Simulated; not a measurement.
Records of electronic-structure calculations.

## ZrRu (Pm-3m): phonons and vibrational spectra

The structure is cubic, space group Pm-3m (No. 221). The conventional cell has a = 3.232 Å, b = 3.232 Å, c = 3.232 Å, α = 90.00°, β = 90.00°, γ = 90.00°. Nearest to Zr lie 8 Ru at 2.80 Å. Nearest to Ru lie 8 Zr at 2.80 Å. Farther neighbours are not listed.

```
Zr Ru
1.0
     3.23195    0.00000    0.00000
     0.00000    3.23195    0.00000
     0.00000    0.00000    3.23195
Zr Ru
1 1
Cartesian
  1.6160 1.6160 1.6160
  0.0000 0.0000 0.0000
```

* method: DFT PBEsol, scalar-relativistic, plane waves, PAW; PAW set soft_1
* program: unnamed code
* settings of one run: cutoff 420 eV, 16×16×16 k-mesh, 4×4×4 q-mesh, Methfessel-Paxton occupations, smearing width 0.2 eV, PAW set soft 1
* cost: 4 runs, 11 min in all on 4 threads of Arm Neoverse V1, shared host (the runs of this entry)
* notes: With no gap, or one that is small against the smearing, the frequencies hang on the k mesh and the smearing, most of all near Kohn anomalies. The PAW files were made for PBE and serve the other functionals too. These are harmonic frequencies at zero temperature: anharmonic shifts, linewidths and thermal expansion are left out.
* space group after relaxation (within 0.01 Å): Pm-3m
* volume per atom: 16.9 Å³
* electronic character: no gap on this mesh
* highest optical mode at the zone centre (no LO-TO term): 191 cm⁻¹
* lowest optical zone-centre mode: 191 cm⁻¹
* lowest mode on the q mesh (acoustic modes at Γ apart): 68.1 cm⁻¹
* highest frequency on the path or at a solved wavevector: 279 cm⁻¹
* zero-point energy per atom: 32.0 meV
* heat capacity at 300 K: 23.5 J/(mol atoms K)
* vibrational entropy at 300 K: 31.4 J/(mol atoms K)
* Debye temperature (second moment): 330 K
* imaginary modes on the 4×4×4 q mesh: none

The structure is a minimum as far as tested: no mode is imaginary at the 10 irreducible wavevectors of the 4×4×4 mesh, and the softest away from the acoustic zeros lies at 68 cm⁻¹. The optical modes at Γ form one degenerate level at 191 cm⁻¹.

[Logs are printed without paths, hosts, clocks, repeated set-up lines and the standing remarks that a program may print on its own settings, such as how far it seeks lower states.]

[Hosts, paths, dates, database ids (printed as entryN), source tags and the programs' standing remarks are cut or masked in the printed files.]
